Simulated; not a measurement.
# NiHSO (model structure) sheet: optical absorption

Aim: how much light one layer of NiHSO (model structure) absorbs, and at which energies. The structure is a model built here, which may or may not match a known phase.

Program: an electronic-structure code. Level of theory: DFT, PBE+U, plane-wave PAW, default files, scalar-relativistic, independent-particle optical response without local fields. Results are calculated unless marked as measured.

### Step 1. The starting structure

The cell holds 4 atoms: 1 Ni, 1 S, 1 O and 1 H. Cell: a = 3.343 Å, b = 3.343 Å, c = 30.512 Å, α = 90.0°, β = 90.0°, γ = 60.0°. The O of the upper face replaced by S in a single layer of NiHO2. Vacuum lies along c. The height across the vacuum is the one that the program set for its solve, not the one typed.

### Step 2. Relaxation

Spectra hang on bond lengths, so the cell is first brought to its minimum.

This step: DFT, PBE+U, plane-wave PAW, default files, scalar-relativistic, relaxation.

The input, input.yaml:

```yaml
crystal:
  lattice:
    - [3.342836, 0.0, 0.0]
    - [1.671418, 2.8949809, 0.0]
    - [0.0, 0.0, 18.99039193]
  atoms:
    - { symbol: Ni, position: [0.66666667, 0.66666667, 0.47024564], spin: 1.0 }
    - { symbol: S, position: [0.33333333, 0.33333333, 0.53025232] }
    - { symbol: O, position: [0.0, 0.0, 0.41163648] }
    - { symbol: H, position: [0.33333333, 0.33333333, 0.58836352] }
  periodic: [true, true, false]
magnetization:
  spin_polarized: true
kpoints:
  mp_grid: { grid: [9, 9, 1] }
scf:
  occupations: { method: fermi_dirac, width: 0.05 }
hamiltonian:
  xc: pbe
  pseudopotentials: { kind: paw }
  hubbard: [{ species: Ni, l: d, u_eff: 6.2 }]
output:
  forces: true
  stress: true
relax:
  f_tol: 0.02
  max_steps: 50
  cell: {}
```

On the command line:

```
> dft run input.yaml --threads 4 --pin off --max-ram 8192MiB --backend cpu --events-out ev --progress --plain --runs-dir out
```

Numbers of over 12 decimals in the logs are rounded to 6 here.

Output:

```text
Warning: crystal.periodic: the lattice vector that does not repeat stood 0.000° off the slab's normal, 18.990 Å along it as the deck builds it. The run solves the slab on a vector along the normal, 30.512 Å long, with every atom where it was (on the deck's vector they left 15.63 Å outside them, and the widest stretch free of ions among them is 1.14 Å). A fractional position that the run reports is one of the run's ce [...]
crystal.periodic: the lattice vector that does not repeat stood 0.000° off the slab's normal, 18.990 Å along it as the deck builds it. The run solves the slab on a vector along the normal, 30.512 Å long, with every atom where it was (on the deck's vector they left 15.63 Å outside them, and the widest stretch free of ions among them is 1.14 Å). A fractional position that the run reports is one of the run's cell, which [...]
Ni: projections on atomic orbitals take those of the free atom [Ne] 3s2 3p6 3d8 4s2, of charge +0.00 (hamiltonian.pseudopotentials.projection_atoms); the dataset's partial waves leave at most 1.6e-6 of an orbital's norm unspanned inside its sphere
S: projections on atomic orbitals take those of the free atom [Ne] 3s2 3p4, of charge +0.00 (hamiltonian.pseudopotentials.projection_atoms); the dataset's partial waves leave at most 1.6e-7 of an orbital's norm unspanned inside its sphere
O: projections on atomic orbitals take those of the free atom [He] 2s2 2p4, of charge +0.00 (hamiltonian.pseudopotentials.projection_atoms); the dataset's partial waves leave at most 1.9e-8 of an orbital's norm unspanned inside its sphere
H: projections on atomic orbitals take those of the free atom 1s1, of charge +0.00 (hamiltonian.pseudopotentials.projection_atoms); the dataset's partial waves leave at most 1.2e-11 of an orbital's norm unspanned inside its sphere
Engine: dft, aarch64-unknown-linux-gnu
Pseudopotentials: kind: paw
Pseudopotential: Ni, paw, valence charge 18, recommended cutoff 420 eV (normal), Ni.paw
Pseudopotential: S, paw, valence charge 6, recommended cutoff 420 eV (normal), S.paw
Pseudopotential: O, paw, valence charge 6, recommended cutoff 420 eV (normal), O.paw
Pseudopotential: H, paw, valence charge 1, recommended cutoff 420 eV (normal), H.paw
Functional definition: PBE
  parameter kappa = 0.804
  parameter beta = 0.066725
  exchange = pbe_x(kappa = kappa, mu = beta*pi^2/3)
  correlation = pbe_c(beta = beta)
Crystal: 4 atoms, lattice volume = 295.280 Å³
Basis set: ecut = 420 eV, 5825 PW (Γ), exchange–correlation on 48×48×432 points (8 copies of the dense FFT grid, shifted against one another)
Bands: 20, of which v1, the nominal top of the filled ones, is band 16 counted from 1 (15 counted from 0)
Symmetry: 6 space group operations
Space group: P3m1 (ITA 156), of the structure as read, at distance tolerance 6.7e-5 Å
Magnetic group: BNS 156.49 (UNI 1279), of the structure as read, at distance tolerance 6.7e-5 Å
k-points: 12 of 81 (time reversal used)
Non-local potential: Ni, projectors of the file, l = 0: 3, l = 1: 2, l = 2: 3, l = 3: 1
Non-local potential: S, projectors of the file, l = 0: 2, l = 1: 2, l = 2: 2
Non-local potential: O, projectors of the file, l = 0: 2, l = 1: 2, l = 2: 1
Non-local potential: H, projectors of the file, l = 0: 2, l = 1: 1
PAW form: soft (Blöchl's): semilocal exchange-correlation on the pseudo side does not see the compensation charge
PAW one-centre angular grid: Ni, 590 points (default); XC on 64 Gauss nodes
PAW one-centre angular grid: S, 110 points (default); XC on 64 Gauss nodes
PAW one-centre angular grid: O, 110 points (default); XC on 64 Gauss nodes
PAW one-centre angular grid: H, 110 points (default); XC on 64 Gauss nodes
Initial density: superposition of atomic densities (neutral atoms: chi_scale 0, normalization atom)
Starting moments: Σ|m| = 1 μB on 1 of 4 sites
Initial wavefunctions: pseudopotential atomic-orbital guess
Functional: x = pbe(κ = 0.804, μ = 0.219515), c = pbe(β = 0.066725)
SCF iter   1: F=—  HF=-7319.641051 eV  |F-HF|=—  |Δ(HF+E_count)|=         —  Δρ=3.32e-2 (↑3.10e-2 ↓3.32e-2)  dr2=2.47e1  dr2_m=1.61e-1  M=0.980 μB ∫|m|=1.034 μB  β_m=0.30  ethr=3.10e-3  ⟨swp⟩=11.9  Hψ=3759  notcnv=0
preconditioner: auto → Resta (q_TF=auto, 1.874 Å⁻¹)  ε∞=1.9  [insulator: Δε(μ)=0.208 eV  Ē_g=10.801 eV  σ=0.050 eV  W_gap=0.76  n_scr=18 (ndim 8)  ℏωp=10.4 eV  f_vac=0.797  D(μ)=0.79/eV (n_scr^D=6)  ε∞_Penn≈1.9  vacuum switching on, ρ_ref=8.5e-3 e/Å³]
spin=Collinear: Resta preconditioning applied to the charge; magnetization (m = ρ↑ − ρ↓) channel mixes plain (no charge-response kernel on spin).
SCF iter   2: F=—  HF=-7321.666446 eV  |F-HF|=—  |Δ(HF+E_count)|=    2.03e0  Δρ=4.79e-2 (↑3.32e-2 ↓4.79e-2)  dr2=5.35e1  dr2_m=4.28e-1  M=0.972 μB ∫|m|=1.012 μB  β_m=0.30  ethr=3.10e-3  ⟨swp⟩=6.2  Hψ=1696  notcnv=0  defer=5
preconditioner: auto → none  [metal: Δε(μ)=0.025 eV  Ē_g=8.897 eV  σ=0.050 eV  W_gap=0.12  n_scr=18 (ndim 8)  ℏωp=10.4 eV  f_vac=0.801  D(μ)=3.28/eV (n_scr^D=12)]
SCF iter   3: F=—  HF=-7319.553991 eV  |F-HF|=—  |Δ(HF+E_count)|=    2.11e0  Δρ=4.52e-2 (↑2.97e-2 ↓4.52e-2)  dr2=1.58e1  dr2_m=2.08e-1  M=1.000 μB ∫|m|=1.157 μB  β_m=1.00  ethr=3.10e-3  ⟨swp⟩=4.8  Hψ=1390  notcnv=0  defer=2
SCF iter   4: F=—  HF=-7318.382368 eV  |F-HF|=—  |Δ(HF+E_count)|=    1.17e0  Δρ=1.03e-2 (↑9.97e-3 ↓1.03e-2)  dr2=7.86e-1  dr2_m=1.16e-2  M=1.000 μB ∫|m|=1.227 μB  β_m=0.30  ethr=3.10e-3  ⟨swp⟩=3.8  Hψ=1372  notcnv=0  defer=5
SCF iter   5: F=—  HF=-7318.621578 eV  |F-HF|=—  |Δ(HF+E_count)|=   2.39e-1  Δρ=1.89e-2 (↑1.29e-2 ↓1.89e-2)  dr2=3.02e0  dr2_m=3.50e-2  M=1.004 μB ∫|m|=1.159 μB  β_m=0.30  ethr=2.54e-3  ⟨swp⟩=4.6  Hψ=1217  notcnv=0  defer=2
SCF iter   6: F=—  HF=-7318.482293 eV  |F-HF|=—  |Δ(HF+E_count)|=   1.39e-1  Δρ=5.90e-3 (↑3.64e-3 ↓5.90e-3)  dr2=3.12e-1  dr2_m=3.93e-2  M=1.001 μB ∫|m|=1.292 μB  β_m=1.00  ethr=2.54e-3  ⟨swp⟩=3.0  Hψ=967  notcnv=0  defer=1
SCF iter   7: F=—  HF=-7318.560463 eV  |F-HF|=—  |Δ(HF+E_count)|=   7.82e-2  Δρ=5.63e-3 (↑5.63e-3 ↓3.79e-3)  dr2=2.32e-1  dr2_m=3.95e-2  M=1.001 μB ∫|m|=1.495 μB  β_m=1.00  ethr=1.01e-3  ⟨swp⟩=3.5  Hψ=899  notcnv=0  defer=2
SCF iter   8: F=—  HF=-7318.622256 eV  |F-HF|=—  |Δ(HF+E_count)|=   6.18e-2  Δρ=5.08e-3 (↑1.79e-3 ↓5.08e-3)  dr2=7.25e-2  dr2_m=2.18e-2  M=1.000 μB ∫|m|=1.624 μB  β_m=1.00  ethr=7.49e-4  ⟨swp⟩=2.1  Hψ=712  notcnv=0  defer=3
SCF iter   9: F=—  HF=-7318.708675 eV  |F-HF|=—  |Δ(HF+E_count)|=   8.64e-2  Δρ=4.60e-3 (↑4.59e-3 ↓4.60e-3)  dr2=2.34e-1  dr2_m=1.47e-3  M=1.000 μB ∫|m|=1.586 μB  β_m=0.30  ethr=2.34e-4  ⟨swp⟩=4.9  Hψ=1253  notcnv=0  defer=6
[...]
SCF iter  14: F=—  HF=-7320.527433 eV  |F-HF|=—  |Δ(HF+E_count)|=   5.26e-2  Δρ=4.44e-3 (↑4.44e-3 ↓3.50e-3)  dr2=2.03e-2  dr2_m=4.11e-2  M=1.006 μB ∫|m|=2.207 μB  β_m=0.64  ethr=6.99e-6  ⟨swp⟩=3.2  Hψ=1194  notcnv=0  defer=12
SCF iter  15: F=—  HF=-7320.555395 eV  |F-HF|=—  |Δ(HF+E_count)|=   2.80e-2  Δρ=8.95e-4 (↑8.95e-4 ↓7.74e-4)  dr2=3.83e-3  dr2_m=1.68e-3  M=1.000 μB ∫|m|=2.272 μB  β_m=0.68  ethr=6.99e-6  ⟨swp⟩=3.2  Hψ=1237  notcnv=0  defer=12
SCF iter  16: F=—  HF=-7320.557770 eV  |F-HF|=—  |Δ(HF+E_count)|=   2.38e-3  Δρ=9.64e-4 (↑9.64e-4 ↓5.75e-4)  dr2=2.91e-3  dr2_m=1.21e-3  M=1.000 μB ∫|m|=2.290 μB  β_m=0.62  ethr=6.99e-6  ⟨swp⟩=2.7  Hψ=950  notcnv=0  defer=12
SCF iter  17: F=—  HF=-7320.558005 eV  |F-HF|=—  |Δ(HF+E_count)|=   2.35e-4  Δρ=7.42e-4 (↑7.42e-4 ↓2.99e-4)  dr2=1.06e-3  dr2_m=6.26e-4  M=1.000 μB ∫|m|=2.291 μB  β_m=0.70  ethr=6.99e-6  ⟨swp⟩=2.8  Hψ=846  notcnv=0  defer=12
SCF iter  18: F=—  HF=-7320.558473 eV  |F-HF|=—  |Δ(HF+E_count)|=   4.68e-4  Δρ=2.25e-4 (↑1.19e-4 ↓2.25e-4)  dr2=2.94e-4  dr2_m=3.71e-5  M=1.000 μB ∫|m|=2.291 μB  β_m=0.61  ethr=3.41e-6  ⟨swp⟩=2.6  Hψ=791  notcnv=0  defer=12
SCF iter  19: F=—  HF=-7320.558474 eV  |F-HF|=—  |Δ(HF+E_count)|=   8.23e-7  Δρ=1.64e-4 (↑7.99e-5 ↓1.64e-4)  dr2=1.59e-4  dr2_m=2.19e-5  M=1.000 μB ∫|m|=2.289 μB  β_m=0.81  ethr=9.48e-7  ⟨swp⟩=2.3  Hψ=763  notcnv=0  defer=12
SCF iter  20: F=—  HF=-7320.558525 eV  |F-HF|=—  |Δ(HF+E_count)|=   5.11e-5  Δρ=9.45e-5 (↑9.45e-5 ↓7.66e-5)  dr2=3.90e-5  dr2_m=9.88e-6  M=1.000 μB ∫|m|=2.290 μB  β_m=0.90  ethr=5.15e-7  ⟨swp⟩=2.2  Hψ=680  notcnv=0  defer=12
SCF iter  21: F=—  HF=-7320.558535 eV  |F-HF|=—  |Δ(HF+E_count)|=   1.07e-5  Δρ=8.16e-5 (↑6.53e-5 ↓8.16e-5)  dr2=2.23e-6  dr2_m=1.43e-5  M=1.000 μB ∫|m|=2.294 μB  β_m=0.95  ethr=1.26e-7  ⟨swp⟩=2.8  Hψ=910  notcnv=0  defer=12
SCF iter  22: F=—  HF=-7320.558559 eV  |F-HF|=—  |Δ(HF+E_count)|=   2.39e-5  Δρ=7.42e-5 (↑7.42e-5 ↓6.97e-5)  dr2=7.85e-5  dr2_m=3.95e-6  M=1.000 μB ∫|m|=2.291 μB  β_m=0.95  ethr=7.18e-9  ⟨swp⟩=3.5  Hψ=1105  notcnv=0  defer=12
SCF iter  23: F=—  HF=-7320.558556 eV  |F-HF|=—  |Δ(HF+E_count)|=   2.78e-6  Δρ=5.72e-5 (↑5.72e-5 ↓5.25e-5)  dr2=3.53e-5  dr2_m=1.21e-6  M=1.000 μB ∫|m|=2.293 μB  β_m=0.75  ethr=7.18e-9  ⟨swp⟩=3.3  Hψ=1045  notcnv=0  defer=12
SCF iter  24: F=—  HF=-7320.558554 eV  |F-HF|=—  |Δ(HF+E_count)|=   2.64e-6  Δρ=2.99e-5 (↑2.99e-5 ↓2.43e-5)  dr2=4.87e-6  dr2_m=2.89e-7  M=1.000 μB ∫|m|=2.292 μB  β_m=0.64  ethr=7.18e-9  ⟨swp⟩=3.1  Hψ=1047  notcnv=0  defer=12
SCF iter  25: F=—  HF=-7320.558553 eV  |F-HF|=—  |Δ(HF+E_count)|=   6.03e-7  Δρ=8.05e-6 (↑6.62e-6 ↓8.05e-6)  dr2=1.98e-6  dr2_m=4.09e-8  M=1.000 μB ∫|m|=2.292 μB  β_m=0.50  ethr=7.18e-9  ⟨swp⟩=2.2  Hψ=849  notcnv=0  defer=12
iter 26 met the thresholds in force, and the SCF goes on: an eigenvalue changes by 1.32 meV, over its tolerance of 0.50 meV (output.eigenvalues, Limitations)
SCF iter  26: F=-7320.558553 eV  HF=-7320.558553 eV  |F-HF|=5.92e-8  |Δ(HF+E_count)|=   1.94e-7  Δρ=3.36e-6 (↑2.28e-6 ↓3.36e-6)  dr2=6.79e-8  dr2_m=7.73e-9  M=1.000 μB ∫|m|=2.292 μB  β_m=0.46  ethr=3.23e-10  ⟨swp⟩=2.4  Hψ=1432  notcnv=0
SCF iter  27: F=-7320.558553 eV  HF=-7320.558553 eV  |F-HF|=1.48e-9  |Δ(HF+E_count)|=   6.63e-9  Δρ=1.45e-6 (↑1.45e-6 ↓1.22e-6)  dr2=5.85e-9  dr2_m=3.53e-9  M=1.000 μB ∫|m|=2.292 μB  ethr=2.19e-10  ⟨swp⟩=1.5  Hψ=1355  notcnv=0
SCF 1 converged in 27 iterations: F = -7320.558553 eV  dr2 = 5.85e-9
Symmetry: 2 space group operations
k-points: 25 of 81 (time reversal used)
Initial density: read from a saved state, or passed on in memory by an earlier SCF of this step, an earlier step, the calling program or the single point that the run made first
Initial wavefunctions: those read from a saved state, or passed on in memory by an earlier step or the calling program
iter 1 solved again at ethr=1.89e-11 eV; its pass at ethr=3.23e-6 eV (dr2=5.87e-9 eV) is discarded
SCF iter   1: F=—  HF=-7320.558553 eV  |F-HF|=—  |Δ(HF+E_count)|=         —  Δρ=1.45e-6 (↑1.45e-6 ↓1.23e-6)  dr2=5.88e-9  dr2_m=3.48e-9  M=1.000 μB ∫|m|=2.292 μB  ethr=1.89e-11  ⟨swp⟩=1.6  Hψ=6850  notcnv=0
preconditioner: auto → none  [metal: Δε(μ)=0.031 eV  Ē_g=9.815 eV  σ=0.050 eV  W_gap=0.15  n_scr=18 (ndim 8)  ℏωp=10.3 eV  f_vac=0.805  D(μ)=3.40/eV (n_scr^D=12)]
SCF iter   2: F=—  HF=-7320.554681 eV  |F-HF|=—  |Δ(HF+E_count)|=   3.87e-3  Δρ=7.94e-4 (↑5.82e-4 ↓7.94e-4)  dr2=7.74e-3  dr2_m=2.65e-4  M=1.000 μB ∫|m|=2.287 μB  ethr=3.23e-6  ⟨swp⟩=1.6  Hψ=6053  notcnv=0
SCF iter   3: F=—  HF=-7320.558577 eV  |F-HF|=—  |Δ(HF+E_count)|=   3.90e-3  Δρ=3.53e-4 (↑1.91e-4 ↓3.53e-4)  dr2=5.91e-4  dr2_m=4.32e-5  M=1.000 μB ∫|m|=2.292 μB  ethr=3.23e-6  ⟨swp⟩=1.3  Hψ=2912  notcnv=0
SCF iter   4: F=—  HF=-7320.558540 eV  |F-HF|=—  |Δ(HF+E_count)|=   3.76e-5  Δρ=5.46e-5 (↑5.46e-5 ↓4.58e-5)  dr2=1.63e-5  dr2_m=1.31e-6  M=1.000 μB ∫|m|=2.292 μB  ethr=2.59e-6  ⟨swp⟩=1.0  Hψ=2206  notcnv=0
a single-point calculation of the run's input, under the relaxation's own `scf.mixing.negative_modes` where the relaxation goes by `scf.lower_state_search: light` itself or types `scf.max_iter`, was made at the relaxed geometry, from the atoms, in 31 SCF iterations in all. It converged +0.0 meV from the relaxation's final energy, with moments (1.52, -0.03, -0.37, 0.01 Bohr magnetons, atom by atom), which does not count as lower, and the relaxation's result stands. No further magnetic order was relaxed to its end, and one can end lower (see `relax.adjacent_minimum`).
SCF converged after 14 iterations
Magnetization: 1.0000 μB (16.0000 up, 15.0000 down)
Absolute magnetization: 2.2894 μB (∫|ρ↑−ρ↓|, with the PAW one-centre terms)
Spin contamination: 0.6729 ħ² per cell (⟨S²⟩ above its minimum at these occupations)
Per-site moments (μB) at R_I (Å): [(1.524802, 0.855195), (-0.033078, 0.562751), (-0.369547, 0.855195), (0.013206, 0.562751)]
Free energy (F): -7320.558553 eV
Harris-Foulkes:  -7320.558553 eV  (|F-HF|=2.92e-10)
Internal energy: -7320.531955 eV  (E = F + TS)
E sigma→0 (E₀):  -7320.545254 eV
Entropy (-TS):   -0.026598 eV (-6.650 meV/atom)
Fermi energy:    -5.474218 eV
--- Per-component energies (eV) ---
  E_band       = -896.262137
  E_kinetic    = 565.186039
  E_local      = -63181.522040  (includes V_loc(G=0)·N_el)
  E_nonlocal   = 716.493242
  E_hartree    = 30942.627372
  E_xc         = -260.209649
  E_vxc        = -296.423710  (∫ρ·V_xc dr)
  E_hubbard    = 1.236469  (on-site DFT+U / exact-exchange correction)
  E_vhub       = -23.165752  (the Hubbard potential's part of the band-sum identity)
  E_paw        = -2386.753612  (= ΣΔE_a)
  E_vpaw       = -562.086639  (= ΣTr[D̂ρ^β])
  E_aug_tail   = 0.001675  (compensation charges beyond the density's cutoff)
  E_ewald      = 26282.408549
  E_smearing   = -0.026598  (= −TS)
  E_closure    = -0.000000  (closes the sum)
  Σ components = -7320.558553   (vs F -7320.558553, Δ=0.00e0)
--- Forces (eV/Å), atoms counted from 1 ---
  atom   1  Ni     0.00000000     0.00000000     0.01929619
  atom   2  S     -0.00000000     0.00000000     0.00035525
  atom   3  O      0.00000000    -0.00000000    -0.01842146
  atom   4  H      0.00000000    -0.00000000    -0.00123104
  max |Σ_I F_I| component: 1.07e-6 eV/Å
--- 2D stress c σ (N/m, compression-positive) ---
        0.033157       0.000000      -0.000000
        0.000000       0.033157       0.000000
       -0.000000       0.000000       0.000000
  P = ½ c Tr σ = 0.0332 N/m
--- Relaxed structure (7 steps of the walk, 7 accepted, 1 SCFs on fresh bases) ---
  F+E_penalty+E_count = -7320.55855305 eV   max|allowed force component| = 1.930e-2 eV/Å   (the final SCF, on the basis selected at the relaxed cell)
  cell:  # Å, volume = 300.6293 Å³
    - [3.372977, 0, 0]
    - [1.686488, 2.921083, 0]
    - [0, 0, 30.512232]
  atoms:
    - { symbol: Ni, position: [0.666667, 0.666667, 0.282934] }
    - { symbol: S, position: [0.333333, 0.333333, 0.328906] }
    - { symbol: O, position: [1.9667413440533162e-17, 1.0986582083451505e-17, 0.259625] }
    - { symbol: H, position: [0.333333, 0.333333, 0.373617] }
```

Wall time 65 s (4 threads of Arm Neoverse V2, shared host); peak memory 1 GiB; 4.1 min of CPU time.

With the open boundary the program solves in a cell lengthened to 30.5 Å along the normal; volumes below are of that cell.

Relaxation path:

```
step  energy less that of the first step (eV)  largest force component (eV/Å)  volume (Å³)
   1                                   0.0000                         12.2680       295.28
   2                                  -1.2888                          4.4923       308.52
   3                                  -1.5734                          1.6732       311.00
   4                                  -1.6467                          0.0773       311.19
   5                                  -1.6542                          0.0937       306.85
   6                                  -1.6597                          0.1466       300.44
   7                                  -1.6602                          0.0197       300.63
  8*                                  -1.6622                          0.0193       300.63
  8*                                  -1.6622                          0.0193       300.63
```

Relaxation steps marked * repeat the geometry before them on a plane-wave basis chosen anew for their cell, so energy and pressure can jump there.

```csv
cell as run,before,after,change
a (Å),3.343,3.373,+0.9 %
b (Å),3.343,3.373,+0.9 %
```

The atoms that moved most (Å, along periodic axes as changes of fractional coordinates times the final cell, across vacuum about the mean position):

```csv
atom,dx,dy,dz,length
Ni1,0.000,0.000,-0.297,0.297
H4,0.000,0.000,0.227,0.227
O3,0.000,0.000,0.105,0.105
S2,0.000,0.000,-0.034,0.034
```

The relaxed structure:

```xyz
4
Lattice="3.3730 0.0000 0.0000 1.6865 2.9211 0.0000 0.0000 0.0000 30.5122" Properties=species:S:1:pos:R:3
Ni    3.3730    1.9474    8.6330
S     1.6865    0.9737   10.0357
O     0.0000    0.0000    7.9217
H     1.6865    0.9737   11.3999
```

The relaxation ends with a largest force component of 0.019 eV/Å.

(Continued in part 2 of 2.)

[Logs are printed without paths, hosts, clocks, repeated set-up lines and the standing remarks that a program may print on its own settings, such as how far it seeks lower states.]

[Hosts, paths, dates, database ids (printed as entryN), source tags and the programs' standing remarks are cut or masked in the printed files.]
